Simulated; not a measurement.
**Ga2O3 (C2/m): Mg_Ga, q = +1**

Aim: the structure, spin and electronic states of Mg_Ga in Ga2O3 (C2/m) with charge +1. The model is a cell of 120 host atoms with 1 Ga taken out and 1 Mg put in.

Program: an electronic-structure code. Level of theory: plane-wave PAW DFT, r2SCAN; relaxation and single points of a defect supercell at fixed charge in a uniform background. Results are calculated unless marked as measured.

## 1. The structure

The cell holds 120 atoms: 47 Ga, 72 O and 1 Mg. Its edges and angles: a = 12.253 Å, b = 9.117 Å, c = 11.616 Å, α = 90.0°, β = 103.8°, γ = 90.0°. It derives from Ga2O3 (space group C2/m). Nearest the centre at fractional (0.591, 0.500, 0.397): Mg48 at 0.00 Å, O78 at 1.83 Å, O90 at 1.84 Å, O50 at 1.84 Å, O56 at 1.87 Å, Ga88 at 3.04 Å, Ga8 at 3.04 Å, Ga42 at 3.28 Å. The cell carries charge +1.

Screening for the image-charge correction: ε∞ = (4.07, 4.18, 4.18), ε0 = principal values (10.78, 10.83, 13.86), computed on the host (DFPT, PBEsol, on the r2SCAN cell), and a cell off the functional's own equilibrium shifts the ionic part.

The cell's shortest repeat is 9.1 Å.

Spin is on, and the cell's moment is fixed at 2 μB.

## 2. Relaxing the atoms, r2SCAN

Each atom starts 0.05 Å or so off its site in a random direction: a symmetric start keeps its symmetry, and would miss off-centre moves and Jahn–Teller distortions. Forces are taken at one point at (¼, ¼, ¼). The cell holds 1 electron fewer than the neutral one, with a uniform background that keeps it neutral on the whole. The moment is locked at 2 μB to get this spin state; other moments, where tried, are runs of their own.

Contents of qp1_M2.relax/input.yaml:

```yaml
crystal:
  lattice:
    - [12.25319083, 0.0, -0.00523009]
    - [0.0, 9.11688287, 0.0]
    - [-2.76692459, 0.0, 11.28190484]
  atoms:
    - { symbol: Ga, position: [0.34129147, 0.0, 0.34277278] }
    - { symbol: Ga, position: [0.84129147, 0.16666667, 0.34277278] }
[... 2 atom lines left out ...]
    - { symbol: Ga, position: [0.4094761, 0.16666667, 0.10259635] }
[... 2 atom lines left out ...]
    - { symbol: Ga, position: [0.5905239, 0.16666667, 0.39740365] }
[... 1 atom line left out ...]
    - { symbol: O, position: [0.503746, 0.0, 0.37190185] }
[... 2 atom lines left out ...]
    - { symbol: O, position: [0.32666853, 0.16666667, 0.21823812] }
[... 2 atom lines left out ...]
    - { symbol: O, position: [0.67333147, 0.16666667, 0.28176188] }
[... 2 atom lines left out ...]
    - { symbol: O, position: [0.33580996, 0.16666667, 0.44544077] }
[... 18 atom lines left out ...]
    - { symbol: O, position: [0.66419004, 0.16666667, 0.55455923] }
[... 2 atom lines left out ...]
    - { symbol: Ga, position: [0.34129147, 0.33333333, 0.34277278] }
    - { symbol: Ga, position: [0.84129147, 0.5, 0.34277278] }
[... 1 atom line left out ...]
    - { symbol: Ga, position: [0.65870853, 0.33333333, 0.15722722] }
    - { symbol: Ga, position: [0.4094761, 0.5, 0.10259635] }
[... 2 atom lines left out ...]
    - { symbol: Mg, position: [0.5905239, 0.5, 0.39740365] }
[... 1 atom line left out ...]
    - { symbol: O, position: [0.503746, 0.33333333, 0.37190185] }
    - { symbol: O, position: [0.496254, 0.33333333, 0.12809815] }
[... 1 atom line left out ...]
    - { symbol: O, position: [0.32666853, 0.5, 0.21823812] }
    - { symbol: O, position: [0.82666853, 0.33333333, 0.21823812] }
[... 1 atom line left out ...]
    - { symbol: O, position: [0.67333147, 0.5, 0.28176188] }
[... 1 atom line left out ...]
    - { symbol: O, position: [0.66419004, 0.5, 0.05455923] }
    - { symbol: O, position: [0.33580996, 0.5, 0.44544077] }
    - { symbol: O, position: [0.83580996, 0.33333333, 0.44544077] }
[... 3 atom lines left out ...]
    - { symbol: Ga, position: [0.65870853, 0.33333333, 0.65722722] }
    - { symbol: Ga, position: [0.4094761, 0.5, 0.60259635] }
    - { symbol: Ga, position: [0.9094761, 0.33333333, 0.60259635] }
[... 4 atom lines left out ...]
    - { symbol: O, position: [0.496254, 0.33333333, 0.62809815] }
[... 2 atom lines left out ...]
    - { symbol: O, position: [0.82666853, 0.33333333, 0.71823812] }
[... 1 atom line left out ...]
    - { symbol: O, position: [0.67333147, 0.5, 0.78176188] }
[... 1 atom line left out ...]
    - { symbol: O, position: [0.66419004, 0.5, 0.55455923] }
[... 2 atom lines left out ...]
    - { symbol: Ga, position: [0.34129147, 0.66666667, 0.34277278] }
    - { symbol: Ga, position: [0.84129147, 0.83333333, 0.34277278] }
[... 1 atom line left out ...]
    - { symbol: Ga, position: [0.65870853, 0.66666667, 0.15722722] }
    - { symbol: Ga, position: [0.4094761, 0.83333333, 0.10259635] }
[... 2 atom lines left out ...]
    - { symbol: Ga, position: [0.5905239, 0.83333333, 0.39740365] }
[... 1 atom line left out ...]
    - { symbol: O, position: [0.503746, 0.66666667, 0.37190185] }
    - { symbol: O, position: [0.496254, 0.66666667, 0.12809815] }
[... 1 atom line left out ...]
    - { symbol: O, position: [0.32666853, 0.83333333, 0.21823812] }
    - { symbol: O, position: [0.82666853, 0.66666667, 0.21823812] }
[... 1 atom line left out ...]
    - { symbol: O, position: [0.67333147, 0.83333333, 0.28176188] }
[... 2 atom lines left out ...]
    - { symbol: O, position: [0.33580996, 0.83333333, 0.44544077] }
    - { symbol: O, position: [0.83580996, 0.66666667, 0.44544077] }
[... 3 atom lines left out ...]
    - { symbol: Ga, position: [0.65870853, 0.66666667, 0.65722722] }
[... 1 atom line left out ...]
    - { symbol: Ga, position: [0.9094761, 0.66666667, 0.60259635] }
[... 4 atom lines left out ...]
    - { symbol: O, position: [0.496254, 0.66666667, 0.62809815] }
[... 2 atom lines left out ...]
    - { symbol: O, position: [0.82666853, 0.66666667, 0.71823812] }
[... 3 atom lines left out ...]
    - { symbol: O, position: [0.66419004, 0.83333333, 0.55455923] }
[... 1 atom line left out ...]
    - { symbol: O, position: [0.83580996, 0.66666667, 0.94544077] }
  host:
    repeats: [1, 3, 2]
    atoms:
      - { symbol: Ga, position: [0.34129147, 0.0, 0.68554557] }
      - { symbol: Ga, position: [0.84129147, 0.5, 0.68554557] }
      # ... 18 more atoms of the perfect host
total_charge: 1
basis:
  ecutwfc: 500
  xc_grid: 2
hamiltonian:
  xc: r2scan
  pseudopotentials: { kind: paw, paw: { folder: soft_1 } }
kpoints:
  mp_grid: { grid: [1, 1, 1], shift: [0.25, 0.25, 0.25] }
magnetization:
  spin_polarized: true
  initial_magnetization: 2
  spin_locking: { lock_magnetization: hard }
scf:
  occupations: { method: fixed }
  max_iter: 100
output:
  forces: true
  charged_corrections:
    epsilon: [4.07, 4.18, 4.18]
    static_epsilon: [[11.02, 0.0, -0.83], [0.0, 10.83, 0.0], [-0.83, 0.0, 13.62]]
    defect_position: [0.590524, 0.5, 0.397404]
relax:
  f_tol: 0.02
  max_steps: 80
  random_displacement: { amplitude: 0.05, seed: 6410 }
checkpoint:
  write: "../qp1_M2.relax.run"
  compress: false
  write_wavefunctions: true
  write_every: 100000
```

On the command line:

```sh
$ dft run input.yaml --threads 32 --pin off --max-ram 56524MiB --backend cuda --events-out ev --progress --plain --runs-dir out --max-vram 78GiB
```

The program printed:

```text
Warning: This run holds its total moment fixed (magnetization.spin_locking.lock_magnetization: hard) and mixes its density by anderson or broyden (scf.mixing.algorithm, typed or taken by auto). Slabs  [...]
Engine: dft, aarch64-unknown-linux-gnu
[...]
Pseudopotential: Ga, paw, valence charge 13, recommended cutoff 500 eV (meta_gga), soft_1/Ga.paw
Pseudopotential: O, paw, valence charge 6, recommended cutoff 500 eV (meta_gga), soft_1/O.paw
Pseudopotential: Mg, paw, valence charge 10, recommended cutoff 500 eV (meta_gga), soft_1/Mg.paw
Functional definition: r2SCAN
[...]
Crystal: 120 atoms, lattice volume = 1260.180 Å³
Basis set: ecut = 500 eV, 32007 PW (Γ), exchange–correlation on 180×144×180 points (8 copies of the dense FFT grid, shifted against one another)
[...]
Functional: x = r2scan, c = r2scan; τ floored in thin density (d = 2e-4 eV/Å³)
SCF iter   1: F=—  HF=-221102.224625 eV  |F-HF|=—  |Δ(HF+E_count)|=         —  Δρ=6.83e-2 (↑6.61e-2 ↓6.83e-2)  dr2=1.13e2  dr2_τ=1.95e0  dr2_m=3.39e-1  M=2.000 μB ∫|m|=2.107 μB  β_m=1.20  ethr=3.10e-3 [...]
[...]
spin=Collinear: Resta preconditioning applied to the charge; magnetization (m = ρ↑ − ρ↓) channel mixes plain (no charge-response kernel on spin).
SCF iter   2: F=—  HF=-221084.526065 eV  |F-HF|=—  |Δ(HF+E_count)|=    1.77e1  Δρ=4.53e-2 (↑4.51e-2 ↓4.53e-2)  dr2=4.94e1  dr2_τ=2.02e-1  dr2_m=2.83e-1  M=2.000 μB ∫|m|=2.414 μB  β_m=1.20  ethr=3.10e- [...]
[...]
SCF 1 converged in 24 iterations: F = -221073.969928 eV  dr2 = 8.69e-7
[...]
SCF 10 converged in 10 iterations: F = -221077.325973 eV  dr2 = 1.01e-7
[...]
SCF 11 converged in 10 iterations: F = -221077.326317 eV  dr2 = 1.18e-8
[...]
SCF 12 converged in 2 iterations: F = -221077.326317 eV  dr2 = 6.48e-9
[...]
```

Elapsed: 41 s, on 1 × NVIDIA GB200 with 32 threads of Arm Neoverse V2, shared host; peak memory 4 GiB; 1.9 min of CPU time.

The steps of the relaxation:

| step | energy less that of the first step (eV) | largest force component (eV/Å) |
| --- | --- | --- |
| 1 | 0.0000 | 2.9295 |
| 2 | -2.1683 | 1.5800 |
| 3 | -3.0341 | 0.9931 |
| 4 | -3.2172 | 0.3869 |
| 5 | -3.3025 | 0.1328 |
| 6 | -3.3212 | 0.1272 |
| 7 | -3.3425 | 0.1258 |
| 8 | -3.3507 | 0.0602 |
| 9 | -3.3549 | 0.0592 |
| 10 | -3.3560 | 0.0234 |
| 11 | -3.3564 | 0.0106 |

The atoms that moved most (Å, from the sites as typed, ahead of the random displacement, the mean shift of all atoms taken out):

| atom | dx | dy | dz | length |
| --- | --- | --- | --- | --- |
| O91 | -0.041 | 0.000 | 0.177 | 0.182 |
| O51 | -0.041 | 0.000 | 0.176 | 0.180 |
| O90 | -0.007 | 0.046 | -0.154 | 0.161 |
| O50 | -0.007 | -0.044 | -0.152 | 0.159 |
| O56 | 0.099 | 0.000 | -0.084 | 0.130 |
| Mg48 | 0.113 | 0.001 | -0.014 | 0.113 |
| Ga84 | 0.063 | -0.020 | 0.023 | 0.070 |
| Ga44 | 0.063 | 0.019 | 0.023 | 0.069 |

The largest force component ends at 0.0106 eV/Å, within the tolerance of 0.02 eV/Å. The energy fell by 3.36 eV, counted from the randomly displaced start.

Neighbours of Mg48 at the end:

| atom | distance (Å) |
| --- | --- |
| O78 | 1.880 |
| O56 | 1.907 |
| O90 | 1.966 |
| O50 | 1.966 |
| Ga88 | 3.072 |
| Ga8 | 3.072 |
| Ga42 | 3.183 |
| O100 | 3.194 |
| O60 | 3.196 |

## 3. Single point

The relaxed structure is kept and the sampling changed to a 2×2×2 shifted mesh. This run also reports how far each state near the gap is spread, and the spin density at the nuclei.

The sampling is now a 2×2×2 shifted mesh.

Contents of qp1_M2.point/input.yaml:

```yaml
crystal:
  checkpoint: "../qp1_M2.relax.run"
  host: checkpoint
total_charge: 1
basis:
  ecutwfc: 500
  xc_grid: 2
hamiltonian:
  xc: r2scan
  pseudopotentials: { kind: paw, paw: { folder: soft_1 } }
kpoints:
  mp_grid: { grid: [2, 2, 2], shift: [0.5, 0.5, 0.5] }
magnetization:
  spin_polarized: true
  initial_magnetization: 2
  spin_locking: { lock_magnetization: hard }
scf:
  occupations: { method: fermi_dirac, width: 0.01 }
  max_iter: 100
output:
  forces: true
  eigenvalues: true
  charged_corrections:
    epsilon: [4.07, 4.18, 4.18]
    static_epsilon: [[11.02, 0.0, -0.83], [0.0, 10.83, 0.0], [-0.83, 0.0, 13.62]]
    defect_position: [0.590524, 0.5, 0.397404]
  eigenstates: { localisation: true }
  populations: true
  efg: {}
checkpoint:
  read: "../qp1_M2.relax.run"
  write: "../qp1_M2.point.run"
  compress: false
  write_wavefunctions: false
  write_every: 100000
```

The program printed:

```text
[...]
crystal.checkpoint: the structure is that of <dir>, a `relax` run, at its step 11: its result, under r2scan at a charge of 1 e; 120 atoms read, 0 with a starting moment; crystal.structure_sha256 for t [...]
[...]
Crystal: 120 atoms, lattice volume = 1260.180 Å³
Basis set: ecut = 500 eV, 32007 PW (Γ), exchange–correlation on 180×144×180 points (8 copies of the dense FFT grid, shifted against one another)
Bands: 647, of which v1, the nominal top of the filled ones, is band 526 counted from 1 (525 counted from 0)
[...]
k-points: 4 of 8 (time reversal used)
[...]
SCF 1 converged in 9 iterations: F = -221077.315008 eV  dr2 = 8.62e-8
[...]
SCF converged after 9 iterations
[...]
--- Löwdin populations: 120 sites ---
[...]
spilling = 0.002701 (of n_electrons = 1052.000000)
[...]
```

Run time: 19 s. Hardware: 1 × NVIDIA GB200 with 32 threads; peak memory 5.3 GiB.

Under r2SCAN at a 2×2×2 shifted mesh the largest force component on this structure is 0.02 eV/Å.

States next to the filling edge at the first k-point, on the run's own zero (eigenstates.tsv). The participation number counts the atoms that a state is spread over, of 120; bands count from 0.

| spin | band | energy (eV) | occupation | participation | largest share on | share |
| --- | --- | --- | --- | --- | --- | --- |
| down | 519 | 7.451 | 1.00 | 15.8 | O72 | 0.10 |
| down | 520 | 7.456 | 1.00 | 13.0 | O10 | 0.14 |
| down | 521 | 7.498 | 1.00 | 34.8 | O89 | 0.07 |
| down | 522 | 7.525 | 1.00 | 23.4 | O29 | 0.09 |
| down | 523 | 7.540 | 1.00 | 31.7 | O112 | 0.08 |
| down | 524 | 7.633 | 1.00 | 9.9 | O78 | 0.29 |
| down | 525 | 7.857 | 0.00 | 6.0 | O50 | 0.28 |
| down | 526 | 7.895 | 0.00 | 7.7 | O90 | 0.25 |
| down | 527 | 11.576 | 0.00 | 116.5 | Ga45 | 0.01 |
| down | 528 | 12.378 | 0.00 | 115.2 | Ga45 | 0.01 |
| down | 529 | 12.555 | 0.00 | 116.3 | Ga45 | 0.01 |
| up | 521 | 7.446 | 1.00 | 15.2 | O72 | 0.10 |
| up | 522 | 7.453 | 1.00 | 13.3 | O10 | 0.16 |
| up | 523 | 7.472 | 1.00 | 32.8 | O30 | 0.07 |
| up | 524 | 7.517 | 1.00 | 22.4 | O29 | 0.09 |
| up | 525 | 7.528 | 1.00 | 30.1 | O112 | 0.08 |
| up | 526 | 7.577 | 1.00 | 24.1 | O78 | 0.16 |
| up | 527 | 11.557 | 0.00 | 116.1 | Ga45 | 0.01 |
| up | 528 | 12.359 | 0.00 | 114.9 | Ga45 | 0.01 |
| up | 529 | 12.525 | 0.00 | 115.7 | Ga45 | 0.01 |
| up | 530 | 13.182 | 0.00 | 104.9 | Ga45 | 0.03 |
| up | 531 | 13.511 | 0.00 | 95.3 | Ga66 | 0.03 |

Under r2SCAN at the first k-point of a 2×2×2 shifted mesh, the highest filled state is spin down, spread over 10 of 120 atoms, and the lowest empty one, 0.22 eV above it, is spin down, spread over 6 of 120 atoms.

The largest moments in the atoms' spheres: O90 0.46, O50 0.46, O91 0.25, O51 0.25, O78 0.05, O59 0.04 μB.

Contact couplings A = (2/3) μ0 ge μB gN μN ρs / (2S h), for each element's most abundant magnetic isotope:

| atom | isotope | distance from the centre (Å) | contact spin density (e/Å³) | A (MHz) |
| --- | --- | --- | --- | --- |
| Ga45 | 69Ga | 3.60 | -0.493 | -39.3 |
| Ga8 | 69Ga | 3.07 | -0.446 | -35.6 |
| Ga88 | 69Ga | 3.07 | -0.446 | -35.6 |
| O90 | 17O | 1.91 | 0.702 | -31.5 |
| O50 | 17O | 1.91 | 0.698 | -31.3 |
| Ga81 | 69Ga | 3.40 | -0.359 | -28.6 |
| Ga41 | 69Ga | 3.40 | -0.359 | -28.6 |
| O91 | 17O | 3.27 | 0.470 | -21.1 |
| O51 | 17O | 3.27 | 0.465 | -20.9 |
| Ga85 | 69Ga | 4.72 | -0.247 | -19.7 |

From the caveats of place-levels on the r2SCAN run of this state at a 2×2×2 shifted mesh, each cut to its opening words:

- charge +1 (2 μB): it parts from the run at its places by a charge that spreads by about 1.9 Å along one vector (1.6 Å or more is wide), by its potential at epsilon [4.07, 4.18, [...]
- charge +1 (2 μB): its displacements don't fall off away from the defect: farther atoms stand 0.015 Å off the host's places
- charge +1 (2 μB): flagged: stability check not made

## 4. Results

```json
{
 "charge": "+1",
 "total moment": "2.00 μB, locked in the input",
 "energy gained in the first finished relaxation of this state as set up": "3.36 eV, from the randomly displaced start",
 "largest displacement from the ideal sites": "0.18 Å",
 "neighbours of Mg48": "O 1.88, O 1.91, O 1.97, O 1.97, Ga 3.07, Ga 3.07 Å",
 "move of Mg48 off its site": "0.11 Å",
 "highest filled state at the first k-point": "spin down, spread over 10 of 120 atoms",
 "lowest empty state at the first k-point": "0.22 eV above it, spin down, spread over 6 of 120 atoms",
 "largest moment in an atom's sphere": "0.46 μB on O90; 1 other comes within a tenth of that",
 "largest contact hyperfine coupling": "-39 MHz (69Ga, Ga45)"
}
```

What this shows: At charge +1 the cell relaxes by 3.36 eV from its start (a figure that depends in part on that start) in its first finished relaxation; after the last one (r2SCAN) atoms stand up to 0.18 Å from the ideal sites; at the first k-point the highest filled state is spread over 10 of 120 atoms and the lowest empty one lies 0.22 eV above it. place-levels (r2SCAN) holds charge +1 at 2 μB (lowest) and 0 μB (0.11 eV over the lowest), and puts (+1/0) at -0.05 eV above the valence top, with a gap of 3.04 eV. The energy fell by 3.356 eV from the randomly displaced start; against the sites as typed, O91 ends farthest off, by 0.18 Å, once the mean shift is taken out. Against a neutral run at the same places, place-levels reads the difference in charge as wide (1.93 Å where it is widest against the cell, wide from 1.58 Å); the carrier so read can be that of either run. Limits: r2SCAN makes the gap too small and tends to spread out bound carriers.

[Logs are printed without paths, hosts, clocks, repeated set-up lines and the standing remarks that a program may print on its own settings, such as how far it seeks lower states.]

[Hosts, paths, dates, database ids (printed as entryN), source tags and the programs' standing remarks are cut or masked in the printed files.]

[A defect's name tells the site on which it was built; relaxed atoms can leave that site.]

[For some hosts the program warned that the k-mesh of the response run may be too coarse for force constants and the static dielectric constant; such warnings are not shown here.]
